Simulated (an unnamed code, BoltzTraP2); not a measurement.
**Carriers in GaAs**

How do electrons and holes move in GaAs? Find the band edges, their curvature and the transport coefficients against doping.

Method: DFT LDA, scalar-relativistic, plane waves, PAW, in the unnamed code.

Experimental background.

For GaAs, zincblende (semi-insulating GaAs(001) reference substrate, 300 K), “Evidence of valence band perturbations in GaAsN/GaAs(001): A combined variable-angle spectroscopic ellipsometry and modulated photoreflectance investigation” (2008, arxiv:0805.2212) gives, by modulated photoreflectance, low-field lineshape fit: band gap (direct gap E0 at Gamma from PR) 1.418 ± 0.005 eV.

**1. The structure**

The structure is cubic, space group F-43m (No. 216). Conventional cell: a = 5.654 Å, b = 5.654 Å, c = 5.654 Å, α = 90.00°, β = 90.00°, γ = 90.00°. Nearest to Ga lie 4 As at 2.45 Å. Nearest to As lie 4 Ga at 2.45 Å. Farther neighbours are not listed.

**2. A first look on a coarse mesh**

A coarse mesh with broad smearing shows cheaply whether there is a gap and how far the cell is from rest. The later settings follow from it.

input.yaml

```yaml
crystal:
  lattice:
    - [0.0, 2.82685, 2.82685]
    - [2.82685, 0.0, 2.82685]
    - [2.82685, 2.82685, 0.0]
  atoms:
    - { symbol: Ga, position: [0.0, 0.0, 0.0] }
    - { symbol: As, position: [0.75, 0.75, 0.75] }
kpoints:
  mp_grid: { grid: [6, 6, 6] }
hamiltonian:
  xc: lda
scf:
  occupations: { method: gaussian, width: 0.05 }
output:
  forces: true
  stress: true
  eigenvalues: true
```

The run is started by

```console
$ dft run input.yaml --threads 4 --pin off --max-ram 9216MiB --backend cpu --events-out ev --progress --plain --runs-dir out
```

Numbers of over 12 decimals in the logs are rounded to 6 here.

The log of the run:

```text
Engine: dft, x86_64-unknown-linux-gnu
Pseudopotentials: kind: paw
Pseudopotential: Ga, paw, valence charge 13, recommended cutoff 420 eV (normal), Ga.paw
Pseudopotential: As, paw, valence charge 15, recommended cutoff 420 eV (normal), As.paw
Functional definition: SPW92
  exchange = slater_x
  correlation = pw_c
Crystal: 2 atoms, lattice volume = 45.179 Å³
Basis set: ecut = 420 eV, 893 PW (Γ)
Bands: 18, of which v1, the nominal top of the filled ones, is band 14 counted from 1 (13 counted from 0)
Symmetry: 24 space group operations
Space group: F-43m (ITA 216), of the structure as read, at distance tolerance 3.6e-5 Å
k-points: 16 of 216 (time reversal used)
Non-local potential: Ga, projectors of the file, l = 0: 2, l = 1: 2, l = 2: 3, l = 3: 1
Non-local potential: As, projectors of the file, l = 0: 2, l = 1: 2, l = 2: 3, l = 3: 1
PAW form: soft (Blöchl's): semilocal exchange-correlation on the pseudo side does not see the compensation charge
PAW frozen core: Ga, regenerated for the run's functional, and the local potential with it (the file was generated under x = pbe(κ = 0.804, μ = 0.219515), c = pbe(β = 0.066725))
PAW frozen core: As, regenerated for the run's functional, and the local potential with it (the file was generated under x = pbe(κ = 0.804, μ = 0.219515), c = pbe(β = 0.066725))
PAW one-centre angular grid: Ga, 590 points (default); XC on 64 Gauss nodes
PAW one-centre angular grid: As, 590 points (default); XC on 64 Gauss nodes
Initial density: superposition of atomic densities (neutral atoms: chi_scale 0, normalization atom), corrected by the library's trained network
Initial wavefunctions: pseudopotential atomic-orbital guess
Functional: x = slater, c = lda
SCF iter   1: F=—  HF=-8481.265258 eV  |F-HF|=—  |Δ(HF+E_count)|=         —  Δρ=4.65e-3  dr2=5.98e-3  ethr=1.77e-3  ⟨swp⟩=5.9  Hψ=1351  notcnv=0
preconditioner: auto → none  [insulator: Δε(μ)=0.256 eV  Ē_g=15.464 eV  σ=0.050 eV  W_gap=1.00  n_scr=14 (ndim 8)  ℏωp=23.4 eV  f_vac=0.086  D(μ)=0.00/eV (n_scr^D=0)  ε∞_Penn≈3.3]
SCF iter   2: F=—  HF=-8481.262720 eV  |F-HF|=—  |Δ(HF+E_count)|=   2.54e-3  Δρ=2.33e-3  dr2=9.20e-4  ethr=2.13e-5  ⟨swp⟩=2.9  Hψ=680  notcnv=0
SCF iter   3: F=—  HF=-8481.262672 eV  |F-HF|=—  |Δ(HF+E_count)|=   4.82e-5  Δρ=6.18e-4  dr2=1.69e-4  ethr=3.29e-6  ⟨swp⟩=2.0  Hψ=424  notcnv=0
SCF iter   4: F=—  HF=-8481.262595 eV  |F-HF|=—  |Δ(HF+E_count)|=   7.65e-5  Δρ=2.29e-4  dr2=1.07e-5  ethr=6.04e-7  ⟨swp⟩=2.0  Hψ=430  notcnv=0
SCF iter   5: F=—  HF=-8481.262588 eV  |F-HF|=—  |Δ(HF+E_count)|=   7.33e-6  Δρ=1.46e-5  dr2=1.07e-7  ethr=3.81e-8  ⟨swp⟩=2.0  Hψ=368  notcnv=0
SCF iter   6: F=-8481.262588 eV  HF=-8481.262588 eV  |F-HF|=2.29e-9  |Δ(HF+E_count)|=   1.18e-8  Δρ=3.44e-6  dr2=2.81e-9  ethr=3.57e-10  ⟨swp⟩=4.9  Hψ=1151  notcnv=0
SCF 1 converged in 6 iterations: F = -8481.262588 eV  dr2 = 2.81e-9
  greatest PAW one-centre occupation: 0.999 electrons in one spin orbital (limit 2), on the As atom at site 1 (counted from 0), in its partial waves of l = 2
SCF converged after 6 iterations
Free energy (F): -8481.262588 eV
Harris-Foulkes:  -8481.262588 eV  (|F-HF|=2.29e-9)
Internal energy: -8481.262588 eV  (E = F + TS)
E sigma→0 (E₀):  -8481.262588 eV
Entropy (-TS):   -0.000000 eV (-0.000 meV/atom)
Fermi energy:    8.024327 eV
--- Per-component energies (eV) ---
  E_band       = -323.588126
  E_kinetic    = 220.253173
  E_local      = -3927.328788  (includes V_loc(G=0)·N_el)
  E_nonlocal   = -238.470079
  E_hartree    = 1974.001179
  E_xc         = -147.864033
  E_vxc        = -138.327810  (∫ρ·V_xc dr)
  E_paw        = -3666.929817  (= ΣΔE_a)
  E_vpaw       = -187.717285  (= ΣTr[D̂ρ^β])
  E_aug_tail   = -0.000146  (compensation charges beyond the density's cutoff)
  E_ewald      = -2698.727786
  E_core_change = 3.803710  (= ΣΔE_core)
  E_smearing   = -0.000000  (= −TS)
  E_closure    = 0.000000  (closes the sum)
  Σ components = -8481.262588   (vs F -8481.262588, Δ=0.00e0)
--- Forces (eV/Å), atoms counted from 1 ---
  atom   1  Ga    -0.00000000     0.00000000     0.00000000
  atom   2  As     0.00000000    -0.00000000    -0.00000000
  max |Σ_I F_I| component: 2.57e-16 eV/Å
--- Stress (GPa, compression-positive) ---
       -1.928211      -0.000000       0.000000
       -0.000000      -1.928211       0.000000
       -0.000000       0.000000      -1.928211
  P = ⅓ Tr σ = -1.9282 GPa (-19.282 kbar)
--- Band table (eV; the first three rows and the last of 16) ---
  k-point 0: bands = [... 10 lower, -4.9044, 7.8797, 7.8797, 7.8797, 8.1596, 11.5588, 11.5588, 11.5588]
  k-point 1: bands = [... 10 lower, -4.5851, 5.0947, 7.4968, 7.4968, 9.3597, 12.1060, 12.1060, 12.4479]
  k-point 2: bands = [... 10 lower, -3.7605, 2.4399, 6.9495, 6.9495, 8.9393, 12.5264, 12.5264, 14.9653]
  k-point 15: bands = [... 10 lower, -2.3680, 1.1352, 4.5136, 4.6546, 11.0504, 11.2398, 14.8856, 15.1926]
```

Elapsed: 1.7 s, on 4 threads of Intel Xeon Platinum 8375C at 2.90GHz (Ice Lake), shared host; peak memory 0.36 GiB; 2.5 s of CPU time.

Numbers from this step:

```
free energy                         : -8481.2626 eV
pressure                            : -1.928 GPa
energy per atom                     : -4240.6313 eV
volume per atom                     : 22.59 Å³
VBM k                               : 0, 0, 0
CBM k                               : 0, 0, 0
gap on the ground-state mesh        : 0.2799 eV
direct gap on the ground-state mesh : 0.2799 eV
```

The cell starts stretched (-1.9 GPa), and the mesh shows a gap of 0.28 eV.

**3. The cell as tabulated**

The cell keeps its given size, so that the results do not carry the functional's error in volume. Symmetry or small forces leave the ions in place.

input.yaml, the sections that differ from step 2:

```yaml
kpoints:
  mp_grid: { grid: [12, 12, 12] }
scf:
  occupations: { method: gaussian, width: 0.01 }
output:
  forces: true
  stress: true
  eigenvalues: true
  populations: true
# crystal, hamiltonian: as in step 2
```

The log of the run:

```text
[...]
Crystal: 2 atoms, lattice volume = 45.179 Å³
Basis set: ecut = 420 eV, 893 PW (Γ)
Bands: 18, of which v1, the nominal top of the filled ones, is band 14 counted from 1 (13 counted from 0)
Symmetry: 24 space group operations
[...]
k-points: 72 of 1728 (time reversal used)
[...]
SCF iter   1: F=—  HF=-8481.293476 eV  |F-HF|=—  |Δ(HF+E_count)|=         —  Δρ=5.25e-3  dr2=8.39e-3  ethr=1.77e-3  ⟨swp⟩=6.0  Hψ=6101  notcnv=0
[...]
SCF iter   6: F=-8481.290361 eV  HF=-8481.290361 eV  |F-HF|=4.11e-9  |Δ(HF+E_count)|=  2.95e-10  Δρ=4.47e-6  dr2=4.52e-9  ethr=3.50e-10  ⟨swp⟩=2.9  Hψ=4827  notcnv=0
SCF 1 converged in 6 iterations: F = -8481.290361 eV  dr2 = 4.52e-9
[...]
SCF converged after 6 iterations
Free energy (F): -8481.290361 eV
[...]
Internal energy: -8481.290361 eV  (E = F + TS)
E sigma→0 (E₀):  -8481.290361 eV
Fermi energy:    8.011633 eV
[...]
--- Stress (GPa, compression-positive) ---
       -1.876563       0.000000      -0.000000
       -0.000000      -1.876563       0.000000
       -0.000000       0.000000      -1.876563
  P = ⅓ Tr σ = -1.8766 GPa (-18.766 kbar)
--- Band table (eV; the first three rows and the last of 72) ---
  k-point 0: bands = [... 10 lower, -4.9137, 7.8690, 7.8690, 7.8690, 8.1538, 11.5571, 11.5571, 11.5571]
  k-point 1: bands = [... 10 lower, -4.8321, 6.5788, 7.7549, 7.7549, 9.0736, 11.6924, 11.7259, 11.7259]
  k-point 2: bands = [... 10 lower, -4.5944, 5.0875, 7.4870, 7.4870, 9.3547, 12.1036, 12.1036, 12.4426]
  k-point 71: bands = [... 10 lower, -2.3662, 1.1830, 4.3144, 4.5048, 12.4038, 12.5063, 13.1695, 13.8248]
--- Löwdin populations: 2 sites ---
  site symbol       q [e]
     0     Ga     12.9685
     1     As     14.9915
  spilling = 0.001430 (of n_electrons = 28.000000)
```

Elapsed: 1.3 s, on 4 threads; peak memory 0.46 GiB; 4.3 s of CPU time.

Numbers from this step:

| Property | Result |
| --- | --- |
| free energy | -8481.2904 eV |
| pressure | -1.877 GPa |
| energy per atom | -4240.6452 eV |
| gap on the ground-state mesh | 0.2848 eV |
| direct gap on the ground-state mesh | 0.2848 eV |

For the gap on the ground-state mesh, step 2 gave 0.280 eV; this run, with k-mesh 12×12×12 and smearing width 0.01 eV, gives 0.285 eV.

**4. Bands over the whole zone**

Transport needs the bands over the whole zone. They are solved at fixed density on 20×20×20 points, with empty bands.

input.yaml, the sections that differ from step 3:

```yaml
kpoints:
  mp_grid: { grid: [12, 12, 12] }
  band_path:
    path:
      - [[0.0, 0.0, 0.0], [-0.5, -0.5, 0.0], [-0.375, -0.375, 0.25]]
      - [[-0.375, 0.0, 0.375], [0.0, 0.0, 0.0], [0.0, 0.0, 0.5], [-0.5, -0.25, 0.25], [-0.5, -0.5, 0.0]]
    npoints: 8
scf:
  occupations: { method: gaussian, width: 0.01 }
  n_extra_bands: 8
output:
  eigenvalues: true
  boltztrap: { nscf_kmesh: [20, 20, 20] }
checkpoint:
  read: start.run
  write: ck
  compress: false
  write_wavefunctions: false
  write_every: 100000
# crystal, hamiltonian: as in step 3
```

The log of the run:

```text
[...]
Crystal: 2 atoms, lattice volume = 45.179 Å³
Basis set: ecut = 420 eV, 893 PW (Γ)
Bands: 22, of which v1, the nominal top of the filled ones, is band 14 counted from 1 (13 counted from 0)
Symmetry: 24 space group operations
[...]
k-points: 72 of 1728 (time reversal used)
[...]
Stability of the state it starts from, as read at its close in the unpolarized treatment: not read negative (Ritz values of 1 − χ₀K, real part plus size of imaginary part, from 1.0 to 1.6, by its mixing steps under the symmetry group of the SCF that read it)
[...]
iter 1 solved again at ethr=5.21e-7 eV; its pass at ethr=3.10e-3 eV (dr2=1.46e-4 eV) is discarded
SCF iter   1: F=—  HF=-8481.290362 eV  |F-HF|=—  |Δ(HF+E_count)|=         —  Δρ=4.69e-6  dr2=4.83e-9  ethr=5.21e-7  ⟨swp⟩=2.8  Hψ=11433  notcnv=0
eigensolver tolerance schedule: the retry pair's looser diagonalisation over-reported the residual by 30220.53 of it (diagonalisation noise at an unbounded share of the residual, at the tolerance the schedule requests for it); recorded, not acted on — ethr = c·dr2/N_el stays at c = 1.0e-1
[...]
SCF iter   2: F=—  HF=-8481.290361 eV  |F-HF|=—  |Δ(HF+E_count)|=   8.47e-7  Δρ=1.91e-6  dr2=1.15e-9  ethr=1.72e-11  ⟨swp⟩=3.8  Hψ=4595  notcnv=0
SCF iter   3: F=-8481.290361 eV  HF=-8481.290361 eV  |F-HF|=2.00e-11  |Δ(HF+E_count)|=  4.07e-10  Δρ=9.87e-7  dr2=2.43e-10  ethr=4.10e-12  ⟨swp⟩=1.3  Hψ=4410  notcnv=0
SCF 1 converged in 3 iterations: F = -8481.290361 eV  dr2 = 2.43e-10
[...]
NSCF: frozen V_eff on 50 k-points
[...]
SCF converged after 3 iterations
Free energy (F): -8481.290361 eV
[...]
Internal energy: -8481.290361 eV  (E = F + TS)
E sigma→0 (E₀):  -8481.290361 eV
Fermi energy:    8.011621 eV
[...]
--- Band table (eV; the first three rows and the last of 72) ---
  k-point 0: bands = [... 10 lower, -4.9137, 7.8690, 7.8690, 7.8690, 8.1538, 11.5571, 11.5571, 11.5571, ... 4 higher]
  k-point 1: bands = [... 10 lower, -4.8321, 6.5788, 7.7549, 7.7549, 9.0736, 11.6924, 11.7259, 11.7259, ... 4 higher]
  k-point 2: bands = [... 10 lower, -4.5944, 5.0875, 7.4870, 7.4870, 9.3547, 12.1036, 12.1036, 12.4426, ... 4 higher]
  k-point 71: bands = [... 10 lower, -2.3662, 1.1830, 4.3144, 4.5048, 12.4038, 12.5063, 13.1695, 13.8248, ... 4 higher]
```

The job ended after 3.6 s (4 threads; peak memory 0.46 GiB; 13 s of CPU time).

The electronic bands at the labelled points (eV, zero at the Fermi level of the run; v1 is the highest filled band, c1 the lowest empty one):

```tsv
point	v3	v2	v1	c1	c2	c3	c4
Γ	-0.14	-0.14	-0.14	0.14	3.54	3.54	3.54
halfway	-4.31	-1.84	-1.84	1.75	3.00	6.41	6.41
X	-7.01	-2.83	-2.83	1.21	1.42	9.90	9.90
halfway	-6.96	-3.36	-2.72	1.41	2.33	8.93	9.18
U	-6.83	-4.03	-2.41	1.71	4.41	7.68	7.85
jump to K	-6.83	-4.03	-2.41	1.71	4.41	7.68	7.85
halfway	-4.77	-2.61	-0.82	2.43	4.51	4.62	5.40
Γ	-0.14	-0.14	-0.14	0.14	3.54	3.54	3.54
halfway	-4.34	-0.82	-0.82	1.16	4.41	4.41	5.67
L	-6.83	-1.29	-1.29	0.70	4.45	4.45	7.43
halfway	-6.68	-3.40	-2.09	2.78	3.94	6.13	7.44
W	-6.83	-3.70	-3.51	4.39	4.50	5.16	5.81
halfway	-6.93	-3.30	-3.21	2.32	2.53	7.90	8.10
X	-7.01	-2.83	-2.83	1.21	1.42	9.90	9.90
```

The electronic bands as a text plot (rows in eV, shown from -7.0 to 3.5 only):

```
    3.3 |++                          +++               +    +
    2.9 |  +++++        +                             +
    2.4 |       ++     +    +++++                    +       +
    2.0 |  +++    +        +     ++                           +
    1.6 |     ++++ ++++++++        ++               +          ++
    1.1 | +       +++++              +   ++++++   ++            +
    0.7 |                               +      +++
    0.2 |+                            ++
   -0.2 |**                        ********
   -0.6 |  **                   ***        **
   -1.1 | *                   **   ***  *    *****
   -1.5 |    *              **                    ***
   -2.0 |     **           *     **                  **
   -2.4 |  **   ***      **     *  **    **         *  *
   -2.8 |          ******                            *  *      **
   -3.3 |    *         *      **           *          *  * ****
   -3.7 |               **  **   **                    ******
   -4.2 |     **          **                *
   -4.6 |                       *
   -5.0 |
   -5.5 |       **            **             **
   -5.9 |         *                            *
   -6.4 |                   **
   -6.8 |          *********                    *****************
         Γ           X  U|K            Γ         L        W     X
```

On this path the gap is direct, 0.28 eV, with the valence top at Γ and the conduction bottom at Γ.

**5. Curvature at the band edges**

The curvature is taken from levels at small steps around each extremum, in 13 directions and at two step lengths.

input.yaml, the sections that differ from step 4:

```yaml
kpoints:
  mp_grid: { grid: [12, 12, 12] }
output:
  eigenvalues: true
  eigenstates:
    kpoints:
      - [0.0, 0.0, 0.0]
      - [0.0, 0.003599257, 0.003599257]
      - [0.003599257, 0.0, 0.003599257]
      - [0.003599257, 0.003599257, 0.0]
      - [0.002545059, 0.002545059, 0.005090118]
      - [-0.002545059, 0.002545059, 0.0]
      - [0.002545059, 0.005090118, 0.002545059]
      - [-0.002545059, 0.0, 0.002545059]
      [... 151 more points cut here ...]
# crystal, hamiltonian, scf, checkpoint: as in step 4
```

The log of the run:

```text
[...]
Crystal: 2 atoms, lattice volume = 45.179 Å³
Basis set: ecut = 420 eV, 893 PW (Γ)
Bands: 22, of which v1, the nominal top of the filled ones, is band 14 counted from 1 (13 counted from 0)
Symmetry: 24 space group operations
[...]
k-points: 72 of 1728 (time reversal used)
[...]
SCF iter   3: F=-8481.290361 eV  HF=-8481.290361 eV  |F-HF|=2.00e-11  |Δ(HF+E_count)|=  4.07e-10  Δρ=9.87e-7  dr2=2.43e-10  ethr=4.10e-12  ⟨swp⟩=1.3  Hψ=4410  notcnv=0
SCF 1 converged in 3 iterations: F = -8481.290361 eV  dr2 = 2.43e-10
[...]
SCF converged after 3 iterations
Free energy (F): -8481.290361 eV
[...]
Internal energy: -8481.290361 eV  (E = F + TS)
E sigma→0 (E₀):  -8481.290361 eV
Fermi energy:    8.011621 eV
[...]
--- Band table (eV; the first three rows and the last of 72) ---
  k-point 0: bands = [... 10 lower, -4.9137, 7.8690, 7.8690, 7.8690, 8.1538, 11.5571, 11.5571, 11.5571, ... 4 higher]
  k-point 1: bands = [... 10 lower, -4.8321, 6.5788, 7.7549, 7.7549, 9.0736, 11.6924, 11.7259, 11.7259, ... 4 higher]
  k-point 2: bands = [... 10 lower, -4.5944, 5.0875, 7.4870, 7.4870, 9.3547, 12.1036, 12.1036, 12.4426, ... 4 higher]
  k-point 71: bands = [... 10 lower, -2.3662, 1.1830, 4.3144, 4.5048, 12.4038, 12.5063, 13.1695, 13.8248, ... 4 higher]
```

Wall time 2.7 s (4 threads); peak memory 0.46 GiB.

Numbers from this step:

```
gap                             : 0.2848 eV
least direct gap at the extrema : 0.2848 eV
```

Principal masses from central differences at 0.008 and 0.03 1/Å; none where several bands meet, where no mass tensor could be fitted or where the gap at the point is too small for a parabola. Band extrema:

```tsv
band	point	k1	k2	k3	valleys in the zone	degeneracy	E - E_VBM (eV)	direct gap there (eV)	m1 (m_e)	m2 (m_e)	m3 (m_e)	DOS mass of one valley (m_e)	conductivity mass (m_e)	non-parabolicity (1/eV)
conduction	Γ	0	0	0	1	1	0.2848	0.2848	0.0175	0.0175	0.0175	0.0175	0.0175	3.2
conduction	L	0	0	-0.5	4	1	0.8478	1.991	0.0965	0.0965	1.72	0.252	0.141	0.48
valence	Γ	0	0	0	1	3	0	0.2848	-	-	-	-	-	-
```

Cartesian directions of the cell. Directional masses, by row:

```tsv
band	point	branch from the edge	offset from the edge (eV)	m along 100 (m_e)	m along 010 (m_e)	m along 001 (m_e)	m along 110 (m_e)	m along 101 (m_e)	m along 011 (m_e)	m along 111 (m_e)
conduction	Γ	1	0	0.0175	0.0175	0.0175	0.0175	0.0175	0.0175	0.0175
conduction	L	1	0	0.141	0.141	0.141	0.26	0.0965	0.0965	0.108
valence	Γ	1	0	0.342	0.342	0.342	2.44	2.44	2.44	0.803
valence	Γ	2	0	0.342	0.342	0.342	0.342	0.342	0.342	0.803
valence	Γ	3	0	0.0175	0.0175	0.0175	0.0168	0.0168	0.0168	0.0165
```

Band alignment, in eV, zero at the valence-band maximum:

```tsv
	energy (eV)
conduction Γ	0.28
conduction L	0.85
valence Γ	0.00
valence Γ	0.00
valence Γ	0.00
```

The refined gap is 0.285 eV, within a few meV of the value on the ground-state mesh. The valence top is threefold here, which spin–orbit coupling would split.

[end of part 1 of 2]

[Launcher and loader lines and one remark on files are left out of these logs.]

[Logs are printed without paths, hosts, clocks, repeated set-up lines and the standing remarks that a program may print on its own settings, such as how far it seeks lower states.]

[Hosts, paths, dates, database ids (printed as entryN), source tags and the programs' standing remarks are cut or masked in the printed files.]
